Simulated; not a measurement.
**CdAg (Pm-3m): a soft mode frozen in**

Aim: this structure of CdAg (Pm-3m) is to be tested for unstable modes, and one is followed downhill.

Calculated with an electronic-structure code; DFT PBEsol, scalar-relativistic, plane waves, PAW; PAW set soft_1.

Report form: the programs' logs are mostly left out.

## 1. Set-up

It takes space group Pm-3m (No. 221, cubic). Conventional cell: a = 3.310 Å, b = 3.310 Å, c = 3.310 Å, α = 90.00°, β = 90.00°, γ = 90.00°. Nearest to Cd lie 8 Ag at 2.87 Å. Ag has 8 Cd at 2.87 Å nearest. Farther neighbours are not listed.

## 2. The dispersion

The cell comes from relaxations at this level that are not shown. Stability and thermal properties need the whole zone. Linear response on a 4×4×4 q mesh gives force constants as far as a supercell of that size would.

Input file input.yaml:

```yaml
crystal:
  lattice:
    - [3.3099760441, 0.0, 0.0]
    - [0.0, 3.3099760441, 0.0]
    - [0.0, 0.0, 3.3099760441]
  atoms:
    - { symbol: Cd, position: [0.5, 0.5, 0.5] }
    - { symbol: Ag, position: [0.0, 0.0, 0.0] }
kpoints:
  mp_grid: { grid: [12, 12, 12] }
hamiltonian:
  xc: pbesol
  pseudopotentials: { kind: paw, paw: { folder: soft_1 }, xc_functional: pbe }
scf:
  occupations: { method: methfessel_paxton, width: 0.2 }
output:
  eigenvalues: true
phonons:
  method: dfpt
  qmesh: [4, 4, 4]
  temperatures: { t_max: 1000, t_step: 50 }
  qpath:
    path:
      - [[0.0, 0.0, 0.0], [0.0, 0.5, 0.0], [0.5, 0.5, 0.0], [0.0, 0.0, 0.0], [0.5, 0.5, 0.5], [0.0, 0.5, 0.0]]
      - [[0.5, 0.5, 0.5], [0.5, 0.5, 0.0]]
    npoints: 10
```

Started as:

```
$ dft run input.yaml --threads 4 --pin off --max-ram 10240MiB --backend cpu --events-out ev --progress --plain --runs-dir out
```

Elapsed: 3.6 min, on 4 threads of Intel Xeon Platinum 8488C (Sapphire Rapids), shared host; peak memory 2.2 GiB; 14 min of CPU time.

This step gave:

| Property | Result |
| --- | --- |
| volume per atom | 18.13 Å³ |
| gap on the k-mesh | 0 eV |
| sum-rule residual before enforcement | 9.76e-5 eV/Å² |
| lowest frequency on the path | -16.99 cm⁻¹ |
| point group | m-3m |
| highest frequency on the path or at a solved wavevector | 160.4 cm⁻¹ |
| highest optical mode at the zone centre (no LO-TO term) | 135.7 cm⁻¹ |
| lowest optical zone-centre mode | 135.7 cm⁻¹ |
| lowest mode on the q mesh (acoustic modes at Γ apart) | -16.99 cm⁻¹ |

Frequencies (cm⁻¹) solved at each irreducible wavevector; negative means imaginary. Frequencies by wavevector, by row:

```tsv
q in reciprocal lattice units	star	mode 1	mode 2	mode 3	mode 4	mode 5	mode 6
0 0 0	1	0	0	0	135.7	135.7	135.7
0 0 0.25	6	54.6	54.6	72.1	126	126	136.7
0 0 -0.5	3	94.4	94.4	96.2	96.2	106.1	123.3
0 0.25 0.25	12	-6.4	73.5	94.9	116.3	116.9	149
0 0.25 -0.5	12	49.2	52.3	98.1	98.6	143.8	148.9
0 -0.5 -0.5	3	-17	-17	100.4	104.1	160.4	160.4
0.25 0.25 0.25	8	49.2	49.2	77.9	131.6	135.6	135.6
0.25 0.25 -0.5	12	46.5	53.9	92.9	104.9	142.6	147.8
0.25 -0.5 -0.5	6	46.8	46.8	93.7	102.5	144.6	144.6
-0.5 -0.5 -0.5	1	98.6	98.6	98.6	115.8	115.8	115.8
```

Interpolated from a 4×4×4 q mesh. Phonon branches along the path, in cm⁻¹:

```tsv
point	branch 1	branch 2	branch 3	branch 4	branch 5	branch 6
Γ	0	0	0	136	136	136
halfway	55	55	72	126	126	137
X	94	94	96	96	106	123
halfway	49	52	98	99	144	149
M	-17	-17	100	104	160	160
halfway	-6	74	95	116	117	149
Γ	0	0	0	136	136	136
halfway	49	49	78	132	136	136
R	99	99	99	116	116	116
halfway	46	54	93	105	143	148
X	94	94	96	96	106	123
jump to R	99	99	99	116	116	116
halfway	47	47	94	102	145	145
M	-17	-17	100	104	160	160
```

Symmetry leaves 10 wavevectors to solve. The lowest mode among them, the acoustic zeros apart, lies at q = (0, -0.5, -0.5) and is imaginary, 17.0i cm⁻¹, so the energy falls along it.

## 3. The mode frozen in, largest atomic shift 0 Å

The mode followed lies at q = (0, -0.5, -0.5) with frequency 17.0i cm⁻¹ and is 2-fold degenerate, the softest among the wavevectors solved. At small amplitude the distorted cell has space group no. 65 by a symmetry search on the positions. The undistorted cell that holds it gives the zero of energy on the same k mesh.

System of this step: CdAg. The structure is cubic, space group Pm-3m (No. 221). The conventional cell has a = 3.310 Å, b = 3.310 Å, c = 3.310 Å, α = 90.00°, β = 90.00°, γ = 90.00°. Cd has 8 Ag at 2.87 Å nearest. Nearest to Ag lie 8 Cd at 2.87 Å. Farther neighbours are not listed.

input.yaml, the sections that differ from step 2:

```yaml
crystal:
  lattice:
    - [-3.3099760441, 0.0, 0.0]
    - [0.0, -3.3099760441, -3.3099760441]
    - [0.0, -3.3099760441, 3.3099760441]
  atoms:
    - { symbol: Cd, position: [0.5, 0.0, 0.5] }
    - { symbol: Cd, position: [0.5, 0.5, 0.0] }
    - { symbol: Ag, position: [1.0, 0.5, 0.5] }
    - { symbol: Ag, position: [1.0, 0.0, 0.0] }
kpoints:
  mp_grid: { grid: [12, 10, 10] }
output:
  forces: true
  stress: true
  eigenvalues: true
# hamiltonian, scf: as in step 2
# phonons: removed
```

The job ended after 3.5 s (4 threads; peak memory 0.67 GiB).

Numbers from this step:

* pressure: -0.1222 GPa
* energy from the undistorted cell: 0 meV/atom

The run ends at a pressure of -0.12 GPa.

## 4. The mode frozen in, largest atomic shift 0.08 Å

The atoms are moved along the unstable eigenvector, the largest shift by 0.08 Å, with the cell fixed.

input.yaml, the sections that differ from step 3:

```yaml
crystal:
  lattice:
    - [-3.3099760441, 0.0, 0.0]
    - [0.0, -3.3099760441, -3.3099760441]
    - [0.0, -3.3099760441, 3.3099760441]
  atoms:
    - { symbol: Cd, position: [0.5, 0.0106101642, 0.5106101642] }
    - { symbol: Cd, position: [0.5, 0.4893898358, -0.0106101642] }
    - { symbol: Ag, position: [1.0, 0.5120846796, 0.4879153204] }
    - { symbol: Ag, position: [1.0, -0.0120846796, 0.0120846796] }
# kpoints, hamiltonian, scf, output: as in step 3
```

It took 5.4 s on 4 threads; peak memory 0.79 GiB.

Numbers from this step:

| Quantity | Value |
| --- | --- |
| pressure | -0.09701 GPa |
| energy from the undistorted cell | -0.213 meV/atom |

The energy, extrapolated to zero smearing, is -0.21 meV/atom against the undistorted cell.

The run ends at a pressure of -0.10 GPa, with forces up to 0.0021 eV/Å.

## 5. Energy along the mode, all amplitudes (two of the runs are shown above)

An imaginary frequency means negative curvature, so the energy should fall and then rise again as anharmonic terms take over.

This step gave:

* depth at the lowest point sampled: 0.213 meV/atom
* largest atomic shift at that point: 0.08 Å

Table of energy from the parent by largest atomic shift:

```tsv
largest atomic shift (Å)	energy from the parent (meV/atom)
0.0000	0
0.0400	-0.082
0.0800	-0.213
0.1400	0.357
0.2200	6.70
```

Displacement at unit largest shift by atom:

```tsv
atom	x (Å)	y (Å)	z (Å)	size
Cd1	0.00	-0.88	0.00	0.88
Cd2	0.00	0.88	0.00	0.88
Ag3	0.00	0.00	-1.00	1.00
Ag4	0.00	0.00	1.00	1.00
```

The lowest of the steps tried is at 0.08 Å, 0.213 meV/atom below the parent; the bottom of the well need not coincide with a step.

## 6. Relaxing from the distorted cell

Starting from the lowest point found, all atoms and the cell are let go, so that strain and other modes of the same symmetry can join in.

input.yaml: that of step 4 with these lines changed.

```diff
@@ -21 +21,6 @@
   eigenvalues: true
+relax:
+  adjacent_minimum: "off"
+  f_tol: 0.002
+  max_steps: 120
+  cell: { stress_tol: 0.03 }
```

It took 1.9 min on 4 threads; peak memory 0.86 GiB.

Step by step:

```tsv
step	energy less that of the first step (eV)	largest force component (eV/Å)	pressure (GPa)	volume (Å³)
1	0.0000	0.0021	-0.10	72.53
2	-0.0005	0.0030	0.12	72.36
3	0.0041	0.0284	1.74	71.21
4	-0.0026	0.0132	0.67	71.95
5	-0.0030	0.0065	0.36	72.17
6	-0.0035	0.0049	0.16	72.33
7	-0.0036	0.0010	-0.03	72.47
8	-0.0036	0.0013	0.01	72.44
9	-0.0036	0.0019	0.00	72.45
10	-0.0036	0.0007	0.00	72.45
11	-0.0037	0.0007	0.00	72.45
12	-0.0055	0.0017	0.02	72.44
13	0.0156	0.0479	0.57	72.17
14	-0.0078	0.0195	-0.03	72.47
15	-0.0084	0.0164	0.12	72.38
16	-0.0091	0.0022	-0.04	72.48
17	-0.0103	0.0070	-0.05	72.49
18	-0.0105	0.0005	0.03	72.44
19	-0.0105	0.0004	-0.02	72.46
20*	-0.0104	0.0005	-0.03	72.46
21	-0.0104	0.0001	0.02	72.43
22*	-0.0104	0.0001	0.02	72.43
```

Relaxation steps marked * repeat the geometry before them on a plane-wave basis chosen anew for their cell, so energy and pressure can jump there. Relaxation steps 3, 13 were tried and not accepted.

The run keeps the 8 symmetry operations that it works with, so distortions that break them were not tested.

```tsv
conventional cell, symmetrised	before	after	change
a (Å)	6.620	6.700	+1.2 %
b (Å)	6.620	6.987	+5.6 %
c (Å)	3.310	3.094	-6.5 %
volume (Å³/atom)	18.13	18.11	-0.1 %
```

The atoms that moved most (Å, as changes of fractional coordinates times the final cell):

```tsv
atom	dx	dy	dz	length
Ag3	0.000	0.000	-0.103	0.103
Ag4	0.000	0.000	0.103	0.103
Cd1	0.000	-0.098	0.000	0.098
Cd2	0.000	0.098	0.000	0.098
```

Final coordinates:

```cif
data_structure
_symmetry_space_group_name_H-M 'P 1'
_symmetry_Int_Tables_number 1
_cell_length_a 3.0942
_cell_length_b 4.8403
_cell_length_c 4.8403
_cell_angle_alpha 87.593
_cell_angle_beta 90.000
_cell_angle_gamma 90.000
_cell_volume 72.43
loop_
_atom_site_label
_atom_site_type_symbol
_atom_site_fract_x
_atom_site_fract_y
_atom_site_fract_z
_atom_site_occupancy
Cd1 Cd 0.50000 0.02458 0.52458 1
Cd2 Cd 0.50000 0.47542 0.97542 1
Ag3 Ag 0.00000 0.52752 0.47248 1
Ag4 Ag 0.00000 0.97248 0.02752 1
```

Numbers from this step:

* pressure: 0.01866 GPa
* volume per atom: 18.11 Å³

The distorted start has space group Cmmm; the relaxation ends in Cmmm.

## 7. The new phase in its own primitive cell

The relaxed structure is symmetrised, reduced to its primitive cell and relaxed tightly, as its phonons need.

input.yaml, the sections that differ from step 6:

```yaml
crystal:
  lattice:
    - [3.3499310654, -3.4937062831, 0.0]
    - [3.3499310654, 3.4937062831, 0.0]
    - [0.0, 0.0, 3.0942444099]
  atoms:
    - { symbol: Cd, position: [0.2254168264, 0.7745831736, 0.5] }
    - { symbol: Cd, position: [0.7745831736, 0.2254168264, 0.5] }
    - { symbol: Ag, position: [0.2775238752, 0.2775238752, 0.0] }
    - { symbol: Ag, position: [0.7224761248, 0.7224761248, 0.0] }
kpoints:
  mp_grid: { grid: [10, 10, 14] }
relax:
  adjacent_minimum: "off"
  f_tol: 0.001
  max_steps: 60
  cell: { stress_tol: 0.01 }
# hamiltonian, scf, output: as in step 6
```

Elapsed: 94 s, on 4 threads; peak memory 0.9 GiB; 6.1 min of CPU time.

The steps of the relaxation:

```tsv
step	energy less that of the first step (eV)	largest force component (eV/Å)	pressure (GPa)	volume (Å³)
1	0.0000	0.0058	0.12	72.43
2	-0.0015	0.0085	-0.14	72.62
3	0.0037	0.1296	-0.88	73.24
4	-0.0043	0.0079	-0.76	73.09
5	-0.0033	0.0062	1.20	71.63
6	-0.0061	0.0022	-0.03	72.53
7	-0.0062	0.0026	0.05	72.47
8	-0.0062	0.0086	0.12	72.40
9	-0.0063	0.0073	0.02	72.49
10	-0.0063	0.0087	-0.01	72.50
11	-0.0064	0.0026	0.01	72.48
12	-0.0064	0.0015	-0.01	72.50
13	-0.0064	0.0029	0.02	72.48
14	-0.0064	0.0001	0.00	72.49
15*	-0.0064	0.0001	0.00	72.49
```

Relaxation steps marked * repeat the geometry before them on a plane-wave basis chosen anew for their cell, so energy and pressure can jump there. Relaxation steps 3, 5, 8 were tried and not accepted.

The run keeps the 8 symmetry operations that it works with, so distortions that break them were not tested.

```tsv
conventional cell, symmetrised	before	after	change
a (Å)	6.700	6.649	-0.8 %
b (Å)	6.987	6.766	-3.2 %
c (Å)	3.094	3.223	+4.2 %
volume (Å³/atom)	18.11	18.12	+0.1 %
```

The atoms that moved most (Å, as changes of fractional coordinates times the final cell):

```tsv
atom	dx	dy	dz	length
Ag4	0.045	0.000	0.000	0.045
Ag3	-0.045	0.000	0.000	0.045
Cd2	0.000	0.042	0.000	0.042
Cd1	0.000	-0.042	0.000	0.042
```

This step gave:

```yaml
pressure: -1.47e-4 GPa
volume_per_atom: 18.12 Å³
```

The largest force component left is 0.10 meV/Å and the pressure is 0.000 GPa, within the tolerances set. The cell now holds 18.12 Å³/atom.

## 8. Modes of the new phase, k-mesh 10×10×14

A relaxed structure may still be a saddle point, so its zone-centre modes are computed. No field response is asked, since the mesh shows no gap.

input.yaml, the sections that differ from step 7:

```yaml
crystal:
  lattice:
    - [3.3244805137, -3.3830163535, 0.0]
    - [3.3244805137, 3.3830163535, 0.0]
    - [0.0, 0.0, 3.2227796591]
  atoms:
    - { symbol: Cd, position: [0.2316622597, 0.7683377403, 0.5] }
    - { symbol: Cd, position: [0.7683377403, 0.2316622597, 0.5] }
    - { symbol: Ag, position: [0.2706976365, 0.2706976365, 0.0] }
    - { symbol: Ag, position: [0.7293023635, 0.7293023635, 0.0] }
output:
  eigenvalues: true
phonons:
  method: dfpt
# kpoints, hamiltonian, scf: as in step 7
# relax: removed
```

It took 2.2 min on 4 threads; peak memory 3.5 GiB.

Numbers from this step:

| Quantity | Value |
| --- | --- |
| sum-rule residual before enforcement | 6.28e-5 eV/Å² |
| point group | mmm |
| highest optical mode at the zone centre (no LO-TO term) | 164.4 cm⁻¹ |
| lowest optical zone-centre mode | -22.69 cm⁻¹ |

Patterns of degenerate modes are one choice out of their space. Modes at Γ, with each element's share of the kinetic energy (negative means imaginary):

```tsv
mode	frequency (cm⁻¹)	symmetry	Cd %	Ag %
1	-22.7	B1g	45	55
2	0.0	acoustic	51	49
3	0.0	acoustic	51	49
4	0.0	acoustic	51	49
5	38.6	Ag	47	53
6	96.0	B3g	100	0
7	99.5	B2g	0	100
8	131.5	B1u	49	51
9	136.1	B3u	49	51
10	139.8	B2u	49	51
11	157.9	B1g	55	45
12	164.4	Ag	53	47
```

Displacements in mode 1 (-22.7 cm⁻¹), the largest set to 1:
```
Cd1 -0.88  0.00  0.00
Cd2  0.88  0.00  0.00
Ag3  0.00 -1.00  0.00
Ag4  0.00  1.00  0.00
```

Displacements in mode 5 (38.6 cm⁻¹), the largest set to 1:
```
Cd1  0.00  0.92  0.00
Cd2  0.00 -0.92  0.00
Ag3  1.00  0.00  0.00
Ag4 -1.00  0.00  0.00
```

Before it was imposed, the acoustic sum rule was missed by 6.3e-5 eV/Å². Small misses are needed for a sound result but don't prove that mesh and cutoff are converged. The lowest optical mode is imaginary, 22.7i cm⁻¹, so the energy falls along it.

## 9. Summary of results

```yaml
unstable_mode_of_the_parent: q = (0, -0.5, -0.5), 17i cm⁻¹
depth_at_the_lowest_point_sampled: 0.213 meV/atom
largest_atomic_shift_at_that_point: 0.08 Å
space_group_reached_within_0p01_a: Cmmm
energy_gained_over_the_parent_first_relaxation_on_the_mesh_of_the_frozen_mode: 2.97 meV/atom
volume_per_atom_phase_reached: 18.1 Å³
lowest_optical_zone_centre_mode_phase_reached: -22.7 cm⁻¹
highest_optical_mode_at_the_zone_centre_no_lo_to_term_phase_reached: 164 cm⁻¹
```

In words: Along this mode the structure falls into Cmmm, 2.97 meV/atom below the parent. At the parent's cell the well is 0.213 meV/atom deep on the steps tried, with its lowest point at a shift of 0.08 Å. Relaxing atoms and cell changes the gain by +2.75 meV/atom against the lowest step (energies at zero smearing). Most of the total comes from this relaxation. The new phase still has an imaginary mode at the zone centre of its cell, so it is a saddle point on the way to a lower structure. How so shallow a well moves with the k mesh was not tested. Of the 3 patterns followed to their end from this parent, this one ends 4.73 meV/atom above the lowest, Pmma. Each path keeps the symmetry of its pattern, so a lower phase may lie along a pattern not tried. With no gap, or one that is small against the smearing, the frequencies hang on the k mesh and the smearing, most of all near Kohn anomalies. The phonon runs are without spin polarisation, although the cell has an odd electron count. The PAW files were made for PBE and serve the other functionals too. A phonon run warned that its eigensolver left some bands unconverged in a pass.

[Logs are printed without paths, hosts, clocks, repeated set-up lines and the standing remarks that a program may print on its own settings, such as how far it seeks lower states.]

[Hosts, paths, dates, database ids (printed as entryN), source tags and the programs' standing remarks are cut or masked in the printed files.]
